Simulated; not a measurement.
**Effective band structure of BP with S on a P site**

Aim: the bands of BP with S on a P site unfolded onto the small cell's zone, to see what the defect does to them.

Calculated with an electronic-structure code; DFT, PBEsol, plane-wave PAW, default files, scalar-relativistic.

### 1. The host crystal

Symmetry: F-43m, No. 216, cubic system. The conventional cell has a = 4.538 Å, b = 4.538 Å, c = 4.538 Å, α = 90.00°, β = 90.00°, γ = 90.00°. P has 4 B at 1.97 Å nearest. Nearest to B lie 4 P at 1.97 Å. Farther neighbours are not listed.

### 2. The host crystal

The perfect host is the reference for the supercell.

input.yaml

```yaml
crystal:
  lattice:
    - [0.0, 2.269, 2.269]
    - [2.269, 0.0, 2.269]
    - [2.269, 2.269, 0.0]
  atoms:
    - { symbol: P, position: [0.75, 0.75, 0.75] }
    - { symbol: B, position: [0.0, 0.0, 0.0] }
kpoints:
  mp_grid: { grid: [10, 10, 10] }
  band_path:
    path:
      - [[0.0, 0.0, 0.0], [-0.5, -0.5, 0.0], [-0.375, -0.375, 0.25]]
      - [[-0.375, 0.0, 0.375], [0.0, 0.0, 0.0], [0.0, 0.0, 0.5], [-0.5, -0.25, 0.25], [-0.5, -0.5, 0.0]]
    npoints: 11
scf:
  occupations: { method: fermi_dirac, width: 0.02 }
  n_extra_bands: 12
hamiltonian:
  xc: pbesol
  pseudopotentials: { kind: paw }
output:
  forces: true
  stress: true
  dos:
    projected: true
    de: 0.05
    e_range: [-30, 12]
    nscf_kmesh: { grid: [16, 16, 16] }
  fatbands: true
```

On the command line:

```
$ dft run input.yaml --threads 2 --pin off --max-ram 6144MiB --backend cpu --events-out ev --progress --plain --runs-dir out
```

Numbers of over 12 decimals in the logs are rounded to 6 here.

What it wrote:

```text
scf.n_extra_bands = 12 over 4 filled bands (N_el = 8.0): the run solves 16 bands
Engine: dft, aarch64-unknown-linux-gnu
Pseudopotentials: kind: paw
Pseudopotential: P, paw, valence charge 5, recommended cutoff 420 eV (normal), P.paw
Pseudopotential: B, paw, valence charge 3, recommended cutoff 420 eV (normal), B.paw
Functional definition: PBEsol
  exchange = pbesol_x
  correlation = pbesol_c
Crystal: 2 atoms, lattice volume = 23.363 Å³
Basis set: ecut = 420 eV, 459 PW (Γ), exchange–correlation on 48×48×48 points (8 copies of the dense FFT grid, shifted against one another)
Bands: 16, of which v1, the nominal top of the filled ones, is band 4 counted from 1 (3 counted from 0)
Symmetry: 24 space group operations
Space group: F-43m (ITA 216), of the structure as read, at distance tolerance 2.9e-5 Å
k-points: 47 of 1000 (time reversal used)
Non-local potential: P, projectors of the file, l = 0: 2, l = 1: 2, l = 2: 2
Non-local potential: B, projectors of the file, l = 0: 2, l = 1: 2, l = 2: 1
PAW form: soft (Blöchl's): semilocal exchange-correlation on the pseudo side does not see the compensation charge
PAW frozen core: P, regenerated for the run's functional, and the local potential with it (the file was generated under x = pbe(κ = 0.804, μ = 0.219515), c = pbe(β = 0.066725))
PAW frozen core: B, regenerated for the run's functional, and the local potential with it (the file was generated under x = pbe(κ = 0.804, μ = 0.219515), c = pbe(β = 0.066725))
PAW one-centre angular grid: P, 110 points (default); XC on 64 Gauss nodes
PAW one-centre angular grid: B, 110 points (default); XC on 64 Gauss nodes
Initial density: superposition of atomic densities (neutral atoms: chi_scale 0, normalization atom), corrected by the library's trained network
Initial wavefunctions: pseudopotential atomic-orbital guess
Functional: x = pbesol(κ = 0.804, μ = 0.123457), c = pbesol(β = 0.046)
SCF iter   1: F=—  HF=-893.589001 eV  |F-HF|=—  |Δ(HF+E_count)|=         —  Δρ=4.52e-3  dr2=5.87e-3  ethr=1.77e-3  ⟨swp⟩=6.2  Hψ=5258  notcnv=0  defer=81
preconditioner: auto → none  [insulator: Δε(μ)=1.101 eV  Ē_g=21.163 eV  σ=0.020 eV  W_gap=1.00  n_scr=0 (ndim 8)  ℏωp=21.7 eV  f_vac=0.000  D(μ)=0.00/eV (n_scr^D=0)  ε∞_Penn≈2.1]
SCF iter   2: F=—  HF=-893.587545 eV  |F-HF|=—  |Δ(HF+E_count)|=   1.46e-3  Δρ=1.58e-3  dr2=6.32e-4  ethr=7.34e-5  ⟨swp⟩=2.0  Hψ=1356  notcnv=0  defer=284
SCF iter   3: F=—  HF=-893.587404 eV  |F-HF|=—  |Δ(HF+E_count)|=   1.41e-4  Δρ=5.23e-4  dr2=5.70e-5  ethr=7.90e-6  ⟨swp⟩=2.1  Hψ=619  notcnv=0  defer=305
SCF iter   4: F=—  HF=-893.587404 eV  |F-HF|=—  |Δ(HF+E_count)|=   8.15e-7  Δρ=1.22e-4  dr2=1.72e-6  ethr=7.12e-7  ⟨swp⟩=2.0  Hψ=632  notcnv=0  defer=305
SCF iter   5: F=—  HF=-893.587405 eV  |F-HF|=—  |Δ(HF+E_count)|=   1.09e-6  Δρ=2.57e-5  dr2=1.90e-7  ethr=2.14e-8  ⟨swp⟩=2.6  Hψ=659  notcnv=0  defer=305
SCF iter   6: F=-893.587405 eV  HF=-893.587405 eV  |F-HF|=9.59e-9  |Δ(HF+E_count)|=   5.62e-8  Δρ=7.29e-6  dr2=1.40e-8  ethr=1.25e-9  ⟨swp⟩=9.7  Hψ=4349  notcnv=0
SCF 1 converged in 6 iterations: F = -893.587405 eV  dr2 = 1.40e-8
  greatest PAW one-centre occupation: 0.771 electrons in one spin orbital (limit 2), on the P atom at site 0 (counted from 0), in its partial waves of l = 0
NSCF: frozen V_eff on 68 k-points
NSCF: frozen V_eff on 145 k-points
SCF converged after 6 iterations
Free energy (F): -893.587405 eV
Harris-Foulkes:  -893.587405 eV  (|F-HF|=9.59e-9)
Internal energy: -893.587405 eV  (E = F + TS)
E sigma→0 (E₀):  -893.587405 eV
Fermi energy:    9.784088 eV
--- Per-component energies (eV) ---
  E_band       = 21.683192
  E_kinetic    = 121.379708
  E_local      = -67.680069  (includes V_loc(G=0)·N_el)
  E_nonlocal   = 45.208694
  E_hartree    = 16.733166
  E_xc         = -94.180948
  E_vxc        = -100.347132  (∫ρ·V_xc dr)
  E_paw        = -629.617246  (= ΣΔE_a)
  E_vpaw       = -10.344192  (= ΣTr[D̂ρ^β])
  E_aug_tail   = 0.000000  (compensation charges beyond the density's cutoff)
  E_ewald      = -285.491518
  E_core_change = 0.060807  (= ΣΔE_core)
  E_smearing   = -0.000000  (= −TS)
  E_closure    = -0.000000  (closes the sum)
  Σ components = -893.587405   (vs F -893.587405, Δ=0.00e0)
--- Forces (eV/Å), atoms counted from 1 ---
  atom   1  P      0.00000000    -0.00000000     0.00000000
  atom   2  B     -0.00000000     0.00000000     0.00000000
  max |Σ_I F_I| component: 2.96e-16 eV/Å
--- Stress (GPa, compression-positive) ---
       -1.958491       0.000000      -0.000000
        0.000000      -1.958491       0.000000
       -0.000000       0.000000      -1.958491
  P = ⅓ Tr σ = -1.9585 GPa (-19.585 kbar)
--- Band table (eV; the first three rows and the last of 47) ---
  k-point 0: bands = [-6.2625, 9.2237, 9.2237, 9.2237, 12.5860, 12.5860, 12.5860, 16.5636, ... 8 higher]
  k-point 1: bands = [-6.0819, 7.9138, 8.9268, 8.9268, 12.9954, 12.9954, 13.0155, 17.0831, ... 8 higher]
  k-point 2: bands = [-5.5468, 5.5617, 8.3658, 8.3658, 13.2026, 13.7117, 13.7117, 18.2295, ... 8 higher]
  k-point 46: bands = [-1.1364, 1.1043, 3.6385, 3.8059, 13.7348, 14.5261, 17.4033, 17.8199, ... 8 higher]
```

It took 3.8 s on 2 threads of Arm Neoverse V1, shared host; peak memory 0.28 GiB; 7.4 s of CPU time.

Numbers from this step:

```
free energy                                    : -893.5874 eV
Fermi energy                                   : 9.784 eV
symmetry operations                            : 24
pressure                                       : -1.958 GPa
gap on the k-mesh                              : 1.135 eV
zero of energy                                 : valence-band maximum
share of occupied states in no projected shell : 0.0069 of the occupied states in the window
gap on the path                                : 1.130 eV
least direct gap on the path                   : 3.362 eV
valence top on path                            : 0 eV
```

Electronic bands along the path, in eV, zero at the valence-band maximum; v1 is the highest filled band, c1 the lowest empty one:

```
          point      v4     v3     v2     v1    c1    c2     c3
              Γ  -15.49   0.00   0.00   0.00  3.36  3.36   3.36
0.55 of the way  -13.72  -4.20  -2.98  -2.98  1.58  4.32   8.20
              X  -10.61  -8.59  -4.14  -4.14  1.23  1.52  12.04
0.55 of the way  -10.54  -8.45  -5.24  -3.95  1.56  3.12  11.17
              U  -10.61  -8.17  -6.29  -3.52  2.03  5.90   9.67
      jump to K  -10.61  -8.17  -6.29  -3.52  2.03  5.90   9.67
0.55 of the way  -14.11  -4.43  -3.49  -0.88  4.58  4.75   5.76
              Γ  -15.49   0.00   0.00   0.00  3.36  3.36   3.36
0.45 of the way  -14.57  -4.32  -1.01  -1.01  3.96  4.63   4.63
              L  -12.14  -9.09  -1.76  -1.76  3.72  4.64   4.64
0.55 of the way  -11.36  -8.39  -4.85  -3.37  4.15  5.25   8.72
              W  -10.33  -8.05  -5.73  -5.53  5.23  6.63   7.18
0.55 of the way  -10.50  -8.40  -4.86  -4.81  2.56  2.98  10.45
              X  -10.61  -8.59  -4.14  -4.14  1.23  1.52  12.04
```

Of the projections kept (P s, P p, B s, B p, not projected), the largest for each band there; the rest of the weight can lie on other orbitals:

```
point        v4        v3        v2        v1        c1                  c2        c3
    Γ  P s 0.52  B p 0.57  B p 0.57  B p 0.57  P p 0.59            P p 0.59  P p 0.59
    X  P s 0.55  P p 0.61  P p 0.53  P p 0.53  B s 0.46            B p 0.45  B p 0.42
    U  P s 0.57  P p 0.54  P p 0.54  P p 0.52  B p 0.25  not projected 0.43  P p 0.41
    K  P s 0.57  P p 0.54  P p 0.54  P p 0.52  B p 0.25  not projected 0.43  P p 0.41
    Γ  P s 0.52  B p 0.57  B p 0.57  B p 0.57  P p 0.59            P p 0.59  P p 0.59
    L  P s 0.51  P p 0.55  B p 0.50  B p 0.50  B s 0.43            P p 0.42  P p 0.42
```

The electronic bands as a text plot (rows in eV, shown from -8.0 to 3.4 only):

```
    3.1 |+++                +          +                     +
    2.7 |   +     +    +  ++                                  +
    2.2 |    +     +                                          ++
    1.7 |     ++    ++++++                                     ++
    1.2 |       +++++++                                         +
    0.8 |
    0.3 |
   -0.2 |**                        *******
   -0.7 |  *                     ** *     **
   -1.1 |   *                  **   *    *  **
   -1.6 |                     *    *          *****
   -2.1 |    *               *            *       ***
   -2.6 |     *             *     **               * *
   -3.0 |     **          **               *        *
   -3.5 |       ***      *       **                  **
   -4.0 |      *   ******                              *        *
   -4.4 |             *        ***          *           *     **
   -4.9 |              *      *                       *  *   *
   -5.4 |       **             **            *         *  ***
   -5.9 |               *    *                          ****
   -6.3 |         *      **** *
   -6.8 |                    *
   -7.3 |          *        *                 *
   -7.8 |                 **                             *
         Γ           X  U|K            Γ         L        W     X
```

The DOS has structure finer than the step of the table below, so its rows give means over 1 eV, whole bins alone (the curve runs from -17.0 to 12.5 eV). Peaks (eV: height): total -8.1: 1.53, 3.9: 2.08, 4.7: 1.36, 5.5: 1.40; P 3p -8.1: 0.790, -4.1: 0.568, 4.7: 0.498, 5.5: 0.472; B 2p -4.1: 0.490, 3.9: 0.673, 4.7: 0.417, 5.5: 0.376; P 3s -10.7: 0.360, -8.0: 0.0691, 3.9: 0.277, 8.1: 0.124; B 2s -8.1: 0.466, 3.9: 0.266, 5.5: 0.129, 7.8: 0.128.

The DOS by E, zero at the valence-band maximum; means over each step; values in states/eV/cell:

```
E (eV)   total     P 3p     B 2p     P 3s     B 2s
   -16  5.0e-4   5.7e-6   8.9e-6   2.5e-4   2.3e-4
   -15   0.136   0.0110   0.0172   0.0593   0.0481
   -14   0.274   0.0349   0.0568    0.108   0.0729
   -13   0.398   0.0528   0.0974    0.159   0.0862
   -12   0.605   0.0617    0.164    0.271    0.106
   -11   0.560   0.0348    0.189    0.284   0.0501
   -10  0.0271   4.5e-4   0.0105   0.0155   6.3e-4
    -9   0.112   0.0591   0.0285  0.00306   0.0197
    -8   0.858    0.434    0.141   0.0466    0.230
    -7   0.401    0.183   0.0916   0.0452   0.0781
    -6   0.615    0.305    0.216   0.0365   0.0532
    -5   0.778    0.382    0.301   0.0346   0.0555
    -4    1.05    0.523    0.452   0.0273   0.0441
    -3   0.991    0.489    0.448   0.0173   0.0280
    -2   0.811    0.392    0.386  0.00855   0.0140
    -1   0.331    0.152    0.165  0.00287  0.00489
     0  0.0495   0.0211   0.0265   2.1e-4   3.9e-4
     1  0.0350  0.00889  0.00654  0.00358   0.0105
     2   0.364   0.0848   0.0974   0.0453   0.0714
     3   0.717    0.182    0.228   0.0765   0.0850
     4    1.21    0.289    0.413    0.132    0.111
     5    1.09    0.377    0.314   0.0666   0.0903
     6    1.02    0.315    0.277   0.0654   0.0870
     7   0.853    0.230    0.223   0.0714   0.0885
     8   0.978    0.231    0.238    0.103    0.115
     9   0.804    0.206    0.205   0.0571   0.0725
    10   0.920    0.188    0.203   0.0541   0.0544
    11   0.818    0.126    0.133   0.0348   0.0346
    12   0.990   0.0785   0.0884   0.0381   0.0248
```

Recipe: projected DOS times atomic cross section and asymmetry factor (unpolarised light, 60° from the beam), occupied states only, Fermi edge at 300 K, a Lorentzian width of 0.1 eV growing by 0.03 eV per eV of binding energy, and a resolution of 0.3 eV. Curves are cut 10 eV under the photon energy, above any shell that the free atom's threshold puts out of reach, or at the lower edge of the window: 11.2 eV at 21.2 eV, 17 eV at 100 eV, 17 eV at 1486.7 eV, 17 eV at 5950 eV and 17 eV at 8047.8 eV. Matrix elements of the solid and inelastic losses aren't modelled, nor non-dipole terms, which matter above 3 keV.

Share of each shell in the spectrum's area (%), by photon energy:

```csv
shell,21.2 eV,100 eV,1486.7 eV,5950 eV,8047.8 eV
P 3s,0.6,18.3,58.0,81.7,85.1
P 3p,21.4,51.9,32.8,12.6,9.8
B 2s,8.3,17.6,8.8,5.6,5.0
B 2p,69.7,12.3,0.4,0.1,0.0
```

Cross sections used, in Mb an electron:

```
shell  21.2 eV  100 eV  1486.7 eV  5950 eV  8047.8 eV
 P 3s    0.075   0.097     7.5e-4   2.4e-5     1.1e-5
 P 3p     0.40    0.10     1.6e-4   1.5e-6     4.8e-7
 B 2s     0.80    0.12     1.4e-4   2.1e-6     7.9e-7
 B 2p      1.6   0.027     2.4e-6   9.2e-9     2.6e-9
```

At this level the gap is 1.13 eV on the path.

[end of part 1 of 3]

[Logs are printed without paths, hosts, clocks, repeated set-up lines and the standing remarks that a program may print on its own settings, such as how far it seeks lower states.]

[Hosts, paths, dates, database ids (printed as entryN), source tags and the programs' standing remarks are cut or masked in the printed files.]

[Maps of the electrostatic potential energy from the program leave out the sawtooth potential of an applied field or a dipole correction, so their vacuum need not be flat; work functions include it.]
